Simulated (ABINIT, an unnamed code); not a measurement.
# Do two plane-wave codes agree on Cs2GeF6 (Fm-3m)?, part 2 of 2

Wanted: a cross-check of GW on Cs2GeF6 (Fm-3m) between programs and kinds of potentials.

ABINIT 10.8.3 and the unnamed code; LDA and many-body steps on it, plane waves. Known limits of the many-body steps: not at the basis limit; no spin-orbit coupling; coarse k mesh.

So far. Step 3 (Screening, 2×2×2 mesh, 145 bands, screening to 141.5 eV): Local fields lower ε∞ by 12 %. On a Γ-centred mesh this coarse the value itself is usually too large, while a short band sum pulls it down. Step 4 (ABINIT, norm-conserving, Godby-Needs plasmon pole): The gap on the mesh goes from 6.31 eV to 10.51 eV, a correction of +4.20 eV.

The database entry behind the starting cell is an old determination (1927), so it need not match the best structure at ambient conditions.

### 6. ABINIT, norm-conserving, contour deformation

This step: G0W0 on LDA, plane waves, norm-conserving pseudopotentials.

run.abi

```
acell 3*1.0 Angstrom
rprim 
  0.000000000000 4.495000000000 4.495000000000
  4.495000000000 0.000000000000 4.495000000000
  4.495000000000 4.495000000000 0.000000000000
ntypat 3
znucl 55 32 9
natom 9
typat 1 1 2 3 3 3 3 3 3
xred 
  0.250000000000 0.250000000000 0.250000000000
  0.750000000000 0.750000000000 0.750000000000
  0.000000000000 0.000000000000 0.000000000000
  0.800000000000 0.200000000000 0.200000000000
  0.200000000000 0.800000000000 0.200000000000
  0.200000000000 0.800000000000 0.800000000000
  0.800000000000 0.200000000000 0.800000000000
  0.200000000000 0.200000000000 0.800000000000
  0.800000000000 0.800000000000 0.200000000000
pp_dirpath "pseudos"
pseudos "Cs.upf, Ge.upf, F.upf"
ecut 56
ngkpt 2 2 2
nshiftk 1
shiftk 0 0 0
kptopt 1
chksymbreak 0
istwfk *1
occopt 1
irdwfk 1
optdriver 4
nband 145
gwcalctyp 2
ecutsigx 56
symsigma 1
nkptgw 1
kptgw 
  0.0000000000 0.0000000000 0.0000000000
bdgw 
  39 44
ecuteps 5.2
irdscr 1
gwmem 01
indata_prefix "in"
outdata_prefix "out"
tmpdata_prefix "tmp"
```

Started as:

```
$ OMP_NUM_THREADS=1 mpirun -n 8 abinit run.abi > log
```

Numbers of over 12 decimals in the logs are rounded to 6 here.

Output:

```text
.Version 10.8.3 of ABINIT. v10.8.2 released Aug 2026.

 Symmetries : space group Fm -3 m (#225); Bravais cF (face-center cubic)
[... echo of the input left out ...]
== DATASET  1 ==================================================================
-   mpi_nproc: 8, omp_nthreads: 1 (-1 if OMP is not activated)

--- !DatasetInfo
iteration_state: {dtset: 1, }
dimensions: {natom: 9, nkpt: 3, mband: 145, nsppol: 1, nspinor: 1, nspden: 1, mpw: 24628, }
cutoff_energies: {ecut:  56.0, pawecutdg:  -1.0, }
electrons: {nelect:   8.20000000E+01, charge:   0.00000000E+00, occopt:   1.00000000E+00, tsmear:   1.00000000E-02, }

 SIGMA: Calculation of the GW corrections

 Based on a program developped by R.W. Godby, V. Olevano, G. Onida, and L. Reining.
 Incorporated in ABINIT by V. Olevano, G.-M. Rignanese, and M. Torrent.
.Using double precision arithmetic ; gwpc =  8

[... cell and pseudopotentials left out ...]
--------------------------------------------------------------------------------

 ==== K-mesh for the wavefunctions ====
 Number of points in the irreducible wedge :     3
[... list of points left out ...]
 Together with 48 symmetry operations and time-reversal symmetry
 yields     8 points in the full Brillouin Zone.

 ==== Q-mesh for screening function ====
 Number of points in the irreducible wedge :     3
[... list of points left out ...]
 Together with 48 symmetry operations and time-reversal symmetry
 yields     8 points in the full Brillouin Zone.

 vcoul_init : cutoff-mode = AUXILIARY_FUNCTION
 q-points for optical limit:   1
     1)      0.000010    0.000020    0.000030
 setmesh: FFT mesh size selected  =    81x   81x   81
          total number of points  =       531441

 Number of electrons calculated from density =   82.0000; Expected =   82.0000
[...]
number of symmetry operations                      48
 number of k-points in BZ                            8
 number of q-points in BZ                            8
 number of frequencies for dSigma/dE                 9
 frequency step for dSigma/dE [eV]                0.25
 number of omega for Sigma on real axis              0
 max omega for Sigma on real axis  [eV]           0.00
 zcut for avoiding poles [eV]                     0.10

 EPSILON^-1 parameters (SCR file):
 dimension of the eps^-1 matrix on file            725
 dimension of the eps^-1 matrix used               725
 number of plane-waves for wavefunctions         24357
 number of bands                                   145
 number of q-points in IBZ                           3
 number of frequencies                              24
 number of real frequencies                         16
 number of imag frequencies                          8

 matrix elements of self-energy operator (all in [eV])

 Perturbative Calculation

--- !SelfEnergy_ee
iteration_state: {dtset: 1, }
kpoint     : [   0.000,    0.000,    0.000, ]
spin       : 1
KS_gap     :    6.312
QP_gap     :   10.489
Delta_QP_KS:    4.176
data: !SigmaeeData |
     Band     E0 <VxcDFT>   SigX SigC(E0)      Z dSigC/dE  Sig(E)    E-E0       E
       39  -1.490 -22.553 -30.168   5.376   0.793  -0.261 -24.329  -1.776  -3.266
       39   0.000   0.000   0.000   0.000   0.000   0.000   0.000   0.000   0.000
       40  -1.490 -22.553 -30.168   5.376   0.793  -0.261 -24.329  -1.776  -3.266
[...]
44   7.199  -8.399  -3.707  -2.351   0.889  -0.125  -6.318   2.081   9.281
       44   0.000   0.000   0.000  -0.000   0.000   0.000  -0.000  -0.000  -0.000

== END DATASET(S) ==============================================================
================================================================================

 -outvars: echo values of variables after computation  --------
           etotal      0.0000000000E+00
            nband         145
             nkpt           3
          spgroup         225
 [... the other variables as echoed above ...]

 Calculation completed.
```

Hardware: 8 MPI ranks of Intel Xeon Platinum 8375C at 2.90GHz (Ice Lake), shared host.

Numbers from this step:

- G0W0 gap on the points computed: 10.49 eV
- starting gap on the mesh: 6.312 eV
- k of the valence top: 0, 0, 0
- k of the conduction bottom: 0, 0, 0
- Z at the valence top: 0.793
- Z at the conduction bottom: 0.883
- least direct G0W0 gap on the computed points: 10.49 eV

Against G0W0 in ABINIT (2×2×2 mesh, 145 bands, screening to 141.5 eV, Godby-Needs plasmon pole), the gap moves by −0.022 eV.

### 7. The unnamed code, norm-conserving, Godby-Needs plasmon pole

This step: unnamed code; G0W0 on LDA, plane waves, norm-conserving pseudopotentials.

G0W0 replaces the xc potential by the self-energy, built once from these orbitals. Only a window of levels is corrected, while the sums run over the empty bands that the input names.

input.yaml

```yaml
crystal:
  lattice:
    - [0.0, 4.495, 4.495]
    - [4.495, 0.0, 4.495]
    - [4.495, 4.495, 0.0]
  atoms:
    - { symbol: Cs, position: [0.25, 0.25, 0.25] }
    - { symbol: Cs, position: [0.75, 0.75, 0.75] }
    - { symbol: Ge, position: [0.0, 0.0, 0.0] }
    - { symbol: F, position: [0.8, 0.2, 0.2] }
    - { symbol: F, position: [0.2, 0.8, 0.2] }
    - { symbol: F, position: [0.2, 0.8, 0.8] }
    - { symbol: F, position: [0.8, 0.2, 0.8] }
    - { symbol: F, position: [0.2, 0.2, 0.8] }
    - { symbol: F, position: [0.8, 0.8, 0.2] }
kpoints:
  mp_grid: { grid: [2, 2, 2] }
hamiltonian:
  xc: lda
  pseudopotentials: { kind: nc, accuracy: stringent }
scf:
  occupations: { method: fixed }
gw:
  n_empty_bands: 104
  ecut_chi: 141.5
  qp_bands: [v2, c2]
  qp_kpoints: [[0.0, 0.0, 0.0]]
  screening: { model: godby_needs }
  pair_densities: pseudo
  plasmon_pole_fit_frequency: 24.9491
basis:
  ecutwfc: 1523.84
```

Started as:

```
$ dft run input.yaml --threads 8 --pin off --max-ram 14745MiB --backend cpu --events-out ev --progress --plain --runs-dir out
```

Output:

```text
Warning: basis.ecutwfc = 1523.84 eV is below the records' recommended 1687.105947 eV, and the density's cutoff is lower with it unless basis.ecutrho_ratio is high enough to keep the records' density cutoff: compare with a run at a higher cutoff
Engine: dft, x86_64-unknown-linux-gnu
Pseudopotentials: kind: nc
Pseudopotential: Cs, nc, valence charge 9, recommended cutoff 653.07327 eV (normal), Cs.nc.paw (PseudoDojo's, or run here from an input of PseudoDojo's; its table is named by hamiltonian.pseudopotentials.accuracy)
Pseudopotential: Ge, nc, valence charge 22, recommended cutoff 1687.105947 eV (normal), Ge.nc.paw (PseudoDojo's, or run here from an input of PseudoDojo's; its table is named by hamiltonian.pseudopotentials.accuracy)
Pseudopotential: F, nc, valence charge 7, recommended cutoff 1142.878222 eV (normal), F.nc.paw (PseudoDojo's, or run here from an input of PseudoDojo's; its table is named by hamiltonian.pseudopotentials.accuracy)
Functional definition: SPW92
  exchange = slater_x
  correlation = pw_c
Crystal: 9 atoms, lattice volume = 181.643 Å³
Basis set: ecut = 1523.84 eV, 24357 PW (Γ)
Bands: 50, of which v1, the nominal top of the filled ones, is band 41 counted from 1 (40 counted from 0)
Symmetry: 48 space group operations
Space group: Fm-3m (ITA 225), of the structure as read, at distance tolerance 5.7e-5 Å
k-points: 3 of 8
Non-local potential: Cs, projectors of the file, l = 0: 2, l = 1: 2, l = 2: 2, l = 3: 2
Non-local potential: Ge, projectors of the file, l = 0: 2, l = 1: 2, l = 2: 2
Non-local potential: F, projectors of the file, l = 0: 2, l = 1: 2, l = 2: 1
Initial density: superposition of atomic densities (chi_scale 0.1, normalization cell, long waves kept (reshape's long-wave potential 0.00 eV rms))
Initial wavefunctions: pseudopotential atomic-orbital guess
Functional: x = slater, c = lda
SCF iter   1: F=—  HF=-12913.554488 eV  |F-HF|=—  |Δ(HF+E_count)|=         —  Δρ=1.45e-1  dr2=2.59e1  ethr=3.10e-3  ⟨swp⟩=5.3  Hψ=620  notcnv=0  defer=19
preconditioner: auto → Resta (q_TF=auto, 2.390 Å⁻¹)  ε∞=3.2  [insulator: Δε(μ)=4.131 eV  Ē_g=14.775 eV  n_scr=50 (ndim 8)  ℏωp=22.0 eV  f_vac=0.133  ε∞_Penn≈3.2]
SCF iter   2: F=—  HF=-12904.907552 eV  |F-HF|=—  |Δ(HF+E_count)|=    8.65e0  Δρ=3.89e-2  dr2=2.17e0  ethr=3.10e-3  ⟨swp⟩=4.3  Hψ=389  notcnv=0  defer=14
SCF iter   3: F=—  HF=-12904.102981 eV  |F-HF|=—  |Δ(HF+E_count)|=   8.05e-1  Δρ=1.67e-2  dr2=6.37e-1  ethr=2.65e-3  ⟨swp⟩=3.0  Hψ=265  notcnv=0  defer=19
SCF iter   4: F=—  HF=-12903.788071 eV  |F-HF|=—  |Δ(HF+E_count)|=   3.15e-1  Δρ=4.31e-3  dr2=4.22e-2  ethr=7.77e-4  ⟨swp⟩=3.0  Hψ=259  notcnv=0  defer=19
SCF iter   5: F=—  HF=-12903.780126 eV  |F-HF|=—  |Δ(HF+E_count)|=   7.94e-3  Δρ=1.68e-3  dr2=5.18e-3  ethr=5.15e-5  ⟨swp⟩=3.0  Hψ=292  notcnv=0  defer=20
SCF iter   6: F=—  HF=-12903.781038 eV  |F-HF|=—  |Δ(HF+E_count)|=   9.12e-4  Δρ=6.12e-4  dr2=4.31e-4  ethr=6.32e-6  ⟨swp⟩=3.3  Hψ=274  notcnv=0  defer=20
SCF iter   7: F=—  HF=-12903.781314 eV  |F-HF|=—  |Δ(HF+E_count)|=   2.76e-4  Δρ=1.34e-4  dr2=3.49e-5  ethr=5.26e-7  ⟨swp⟩=2.3  Hψ=270  notcnv=0  defer=20
SCF iter   8: F=—  HF=-12903.781370 eV  |F-HF|=—  |Δ(HF+E_count)|=   5.57e-5  Δρ=5.27e-5  dr2=1.89e-6  ethr=4.26e-8  ⟨swp⟩=2.3  Hψ=210  notcnv=0  defer=17
SCF iter   9: F=-12903.781371 eV  HF=-12903.781371 eV  |F-HF|=7.42e-9  |Δ(HF+E_count)|=   1.31e-6  Δρ=8.28e-6  dr2=4.17e-8  ethr=1.22e-10  ⟨swp⟩=15.3  Hψ=908  notcnv=0
SCF 1 converged in 9 iterations: F = -12903.781371 eV  dr2 = 4.17e-8
NSCF: frozen V_eff on 3 k-points
G₀W₀ screening: q 1/3
[... further progress lines ...]
NSCF: frozen V_eff on 1 k-points
NSCF: frozen V_eff on 1 k-points
SCF converged after 9 iterations
Free energy (F): -12903.781371 eV
Harris-Foulkes:  -12903.781371 eV  (|F-HF|=7.42e-9)
Internal energy: -12903.781371 eV  (E = F + TS)
E sigma→0 (E₀):  -12903.781371 eV
Fermi energy:    0.637114 eV
--- Per-component energies (eV) ---
  E_band       = -1533.495457
  E_kinetic    = 6574.081926
  E_local      = -18127.943803  (includes V_loc(G=0)·N_el)
  E_nonlocal   = -2222.809369
  E_hartree    = 7171.338535
  E_xc         = -1998.326629
  E_vxc        = -2099.487672  (∫ρ·V_xc dr)
  E_ewald      = -4300.122031
  E_smearing   = -0.000000  (= −TS)
  E_closure    = -0.000000  (closes the sum)
  Σ components = -12903.781371   (vs F -12903.781371, Δ=0.00e0)
--- Band table (eV) ---
  k-point 0: bands = [... 37 lower, 0.1604, 0.6371, 0.6371, 0.6371, 6.9479, 9.3237, 9.3237, 9.9264, ... 5 higher]
  k-point 1: bands = [... 37 lower, 0.1932, 0.5943, 0.6103, 0.6103, 8.2494, 9.2581, 10.5793, 10.5793, ... 5 higher]
  k-point 2: bands = [... 37 lower, 0.2075, 0.5731, 0.5731, 0.6300, 8.5391, 9.5366, 9.6002, 9.9483, ... 5 higher]
--- G₀W₀: ω_p = 24.9491 eV, 8 q-points, 104 empty bands' worth ---
  eigenvalues of the whole cell's RPA ε∞ on this k-mesh (on a slab, of 1 + 4πα/V) = 2.0103, 2.0103, 2.0103; static W/v taken at q = 0 is 0.497450
  GN-PPA: 879534/3922217 pairs with Re ω̃² < 0 across q-mesh
  bands read: the sum over 145 bands ends inside a degenerate multiplet in 2 slots, whose members it reads at an even weight; the widest, k=0: bands 144 to 146 (counted from 1) at 2/3 each
    ik  band        ε_KS         Σx   Σc(E_QP)       V_xc       Z   E_QP_lin       E_QP  E_QP is
     0    40      0.6371   -30.7593     6.0970   -22.5526  0.8017    -1.5063    -1.4725  root
     0    41      0.6371   -30.7593     6.0970   -22.5526  0.8017    -1.5063    -1.4725  root
     0    42      6.9479    -7.4843    -2.5314   -12.2584  0.8826     9.2085     9.1906  root
     0    43      9.3237    -3.7072    -2.7639    -8.3998  0.8893    11.2667    11.2524  root
```

It took 11 s on 8 threads; peak memory 1.8 GiB; 71 s of CPU time.

The column dr2 measures how far the density is from self-consistency, as an energy; F and HF (Harris–Foulkes) agree once it is small.

This step gave:

```
G0W0 gap on the points computed : 10.66 eV
starting gap on the mesh        : 6.311 eV
Z at the valence top            : 0.8017
Z at the conduction bottom      : 0.8826
k of the valence top            : 0, 0, 0
k of the conduction bottom      : 0, 0, 0
gap by the linearised equation  : 10.71 eV
```

Against G0W0 in ABINIT (2×2×2 mesh, 145 bands, screening to 141.5 eV, Godby-Needs plasmon pole), the gap moves by +0.152 eV.

### 8. The unnamed code, PAW, contour deformation

This step: G0W0 on LDA, plane waves, PAW.

input.yaml, as its differences from that of step 7:

```diff
@@ -19,3 +19,2 @@
   xc: lda
-  pseudopotentials: { kind: nc, accuracy: stringent }
 scf:
@@ -27,6 +26,2 @@
   qp_kpoints: [[0.0, 0.0, 0.0]]
-  screening: { model: godby_needs }
-  pair_densities: pseudo
-  plasmon_pole_fit_frequency: 24.9491
-basis:
-  ecutwfc: 1523.84
+  screening: { model: contour_deformation }
```

Output:

```text
[...]
Crystal: 9 atoms, lattice volume = 181.643 Å³
Basis set: ecut = 420 eV, 3527 PW (Γ)
Bands: 46, of which v1, the nominal top of the filled ones, is band 37 counted from 1 (36 counted from 0)
Symmetry: 48 space group operations
[...]
k-points: 3 of 8
[...]
SCF iter   1: F=—  HF=-19996.546457 eV  |F-HF|=—  |Δ(HF+E_count)|=         —  Δρ=1.41e-2  dr2=2.57e-1  ethr=1.77e-3  ⟨swp⟩=5.0  Hψ=472  notcnv=0  defer=17
[...]
SCF iter   7: F=-19996.469221 eV  HF=-19996.469221 eV  |F-HF|=7.02e-9  |Δ(HF+E_count)|=   2.33e-7  Δρ=1.62e-6  dr2=5.20e-9  ethr=1.35e-10  ⟨swp⟩=13.3  Hψ=590  notcnv=0
SCF 1 converged in 7 iterations: F = -19996.469221 eV  dr2 = 5.20e-9
[...]
NSCF: frozen V_eff on 3 k-points
G₀W₀ screening: q 1/3
[... further progress lines ...]
[...]
SCF converged after 7 iterations
Free energy (F): -19996.469221 eV
[...]
Internal energy: -19996.469221 eV  (E = F + TS)
E sigma→0 (E₀):  -19996.469221 eV
Fermi energy:    0.389541 eV
[...]
--- Band table (eV) ---
  k-point 0: bands = [... 33 lower, -0.0823, 0.3895, 0.3895, 0.3895, 6.7028, 9.0561, 9.0561, 9.6625, ... 5 higher]
  k-point 1: bands = [... 33 lower, -0.0513, 0.3461, 0.3621, 0.3621, 8.0274, 8.9952, 10.3136, 10.3136, ... 5 higher]
  k-point 2: bands = [... 33 lower, -0.0378, 0.3249, 0.3249, 0.3823, 8.3244, 9.2754, 9.3373, 9.6831, ... 5 higher]
--- G₀W₀: contour deformation, 5 samples at zero and on the imaginary axis and 1 off it, 8 q-points, 104 empty bands' worth ---
[...]
0    36      0.3895   -32.0633     6.1909   -24.1278  0.7862    -1.3885    -1.3551  root
     0    37      0.3895   -32.0633     6.1909   -24.1278  0.7862    -1.3885    -1.3551  root
     0    38      6.7028    -8.6411    -2.5592   -13.6093  0.8780     9.1423     9.1118  root
     0    39      9.0561    -4.5313    -2.7504    -9.3897  0.8858    11.1891    11.1641  root
```

Run time: 4.1 s. Hardware: 8 threads; peak memory 0.7 GiB; 19 s of CPU time.

This step gave:

```yaml
g0w0_gap_on_the_points_computed: 10.47 eV
starting_gap_on_the_mesh: 6.313 eV
z_at_the_valence_top: 0.7862
z_at_the_conduction_bottom: 0.8780
k_of_the_valence_top: 0, 0, 0
k_of_the_conduction_bottom: 0, 0, 0
gap_by_the_linearised_equation: 10.53 eV
```

Against G0W0 in ABINIT (2×2×2 mesh, 145 bands, screening to 141.5 eV, contour deformation), the gap moves by −0.022 eV.

### 9. The unnamed code, norm-conserving, contour deformation

This step: G0W0 on LDA, plane waves, norm-conserving pseudopotentials.

input.yaml, as its differences from that of step 8:

```diff
@@ -19,2 +19,3 @@
   xc: lda
+  pseudopotentials: { kind: nc, accuracy: stringent }
 scf:
@@ -27 +28,4 @@
   screening: { model: contour_deformation }
+  pair_densities: pseudo
+basis:
+  ecutwfc: 1523.84
```

Output:

```text
[...]
Crystal: 9 atoms, lattice volume = 181.643 Å³
Basis set: ecut = 1523.84 eV, 24357 PW (Γ)
Bands: 50, of which v1, the nominal top of the filled ones, is band 41 counted from 1 (40 counted from 0)
Symmetry: 48 space group operations
[...]
k-points: 3 of 8
[...]
k-point 2: bands = [... 37 lower, 0.2075, 0.5731, 0.5731, 0.6300, 8.5391, 9.5366, 9.6002, 9.9483, ... 5 higher]
[...]
0    40      0.6371   -30.7593     6.1337   -22.5526  0.7900    -1.4842    -1.4359  root
     0    41      0.6371   -30.7593     6.1337   -22.5526  0.7900    -1.4842    -1.4359  root
     0    42      6.9479    -7.4843    -2.5439   -12.2584  0.8780     9.2038     9.1781  root
     0    43      9.3237    -3.7072    -2.7738    -8.3998  0.8838    11.2630    11.2426  root
[key lines of the parts left out:]
SCF converged after 9 iterations
Free energy (F): -12903.781371 eV
Fermi energy:    0.637114 eV
```

Wall time 14 s (8 threads); peak memory 1.8 GiB.

This step gave:

* G0W0 gap on the points computed: 10.61 eV
* starting gap on the mesh: 6.311 eV
* k of the valence top: 0, 0, 0
* k of the conduction bottom: 0, 0, 0
* gap by the linearised equation: 10.69 eV

Against G0W0 in ABINIT (2×2×2 mesh, 145 bands, screening to 141.5 eV, contour deformation), the gap moves by +0.125 eV.

### 10. The runs together

Times are wall times on the hardware named with each run, good to a factor of about two. A run's time includes the screening step that it read.

```tsv
run	mesh	bands	screening cutoff (eV)	DFT gap (eV)	gap on the mesh (eV)	direct (eV)	ε∞ used	time
ABINIT, norm-conserving, Godby-Needs plasmon pole	2×2×2	145	141.5	6.312	10.511	10.511	2.01	-
ABINIT, norm-conserving, contour deformation	2×2×2	145	141.5	6.312	10.489	10.489	2.01	-
unnamed code, norm-conserving, Godby-Needs plasmon pole	2×2×2	145	141.5	6.311	10.663	-	2.01	11 s
unnamed code, PAW, contour deformation	2×2×2	141	141.5	6.313	10.467	-	2.01	4.1 s
unnamed code, norm-conserving, contour deformation	2×2×2	145	141.5	6.311	10.614	-	2.01	14 s
```

### 11. Summary of results

| Item | Value |
| --- | --- |
| ABINIT, norm-conserving, Godby-Needs plasmon pole | 10.511 eV |
| ABINIT, norm-conserving, contour deformation | 10.489 eV |
| unnamed code, norm-conserving, Godby-Needs plasmon pole | 10.663 eV |
| unnamed code, PAW, contour deformation | 10.467 eV |
| unnamed code, norm-conserving, contour deformation | 10.614 eV |
| known limits | not at the basis limit; no spin-orbit coupling; coarse k mesh |

**Reading.** The unnamed code, norm-conserving, Godby-Needs plasmon pole lies +0.152 eV from ABINIT, norm-conserving, Godby-Needs plasmon pole; the starts differ by −0.001 eV and the shifts by +0.154 eV. The unnamed code solves the quasiparticle equation for its root while ABINIT linearises it; linearised, the unnamed code gives 10.715 eV, +0.204 eV from ABINIT. The unnamed code, PAW, contour deformation lies −0.022 eV from ABINIT, norm-conserving, contour deformation; the starts differ by +0.001 eV and the shifts by −0.023 eV. The unnamed code solves the quasiparticle equation for its root while ABINIT linearises it; linearised, the unnamed code gives 10.531 eV, +0.042 eV from ABINIT. The unnamed code, norm-conserving, contour deformation lies +0.125 eV from ABINIT, norm-conserving, contour deformation; the starts differ by −0.001 eV and the shifts by +0.126 eV. The unnamed code solves the quasiparticle equation for its root while ABINIT linearises it; linearised, the unnamed code gives 10.688 eV, +0.199 eV from ABINIT. Rows with PAW differ in potentials and in the treatment of core-valence exchange; only pairs with norm-conserving files and the same frequency model test the programs themselves. The unnamed code builds its density on the GW mesh itself and its time holds the whole chain; ABINIT read a density from a denser mesh. Bands and cutoff are finite, so the gap is not at the basis limit. The miss can reach some tenths of an eV and take either sign; the mesh is an error of its own. In the G0W0 runs levels were corrected at 1 k point alone, so a gap called «on the mesh» is the least over those, and an edge elsewhere would be missed. The 2×2×2 mesh is coarse for this cell (its supercell is 13 Å along the shortest edge). The RPA ε∞ on it, from the LDA start, is 2.01; such meshes misread the long-range screening, most where the gap is narrow. The many-body steps are scalar-relativistic: spin-orbit coupling is not in them.

[Paths, hosts, dates, memory and timing lines, banners, echoed tables and standing remarks are left out of the program output.]

[Logs are printed without paths, hosts, clocks, repeated set-up lines and the standing remarks that a program may print on its own settings, such as how far it seeks lower states.]

[Runs of the session that timed out or met a known fault of the program may be left out.]

[Hosts, paths, dates, database ids (printed as entryN), source tags and the programs' standing remarks are cut or masked in the printed files.]

[G0W0 gaps are taken among the corrected bands and points alone; a level outside them can change the order at an edge.]

[Where the unnamed code stands beside ABINIT at settings called matched, ABINIT's density can come from a denser mesh and the files from another edition; pairs whose starting gaps differed by over 0.03 eV were left out, so agreement reads better than it is.]
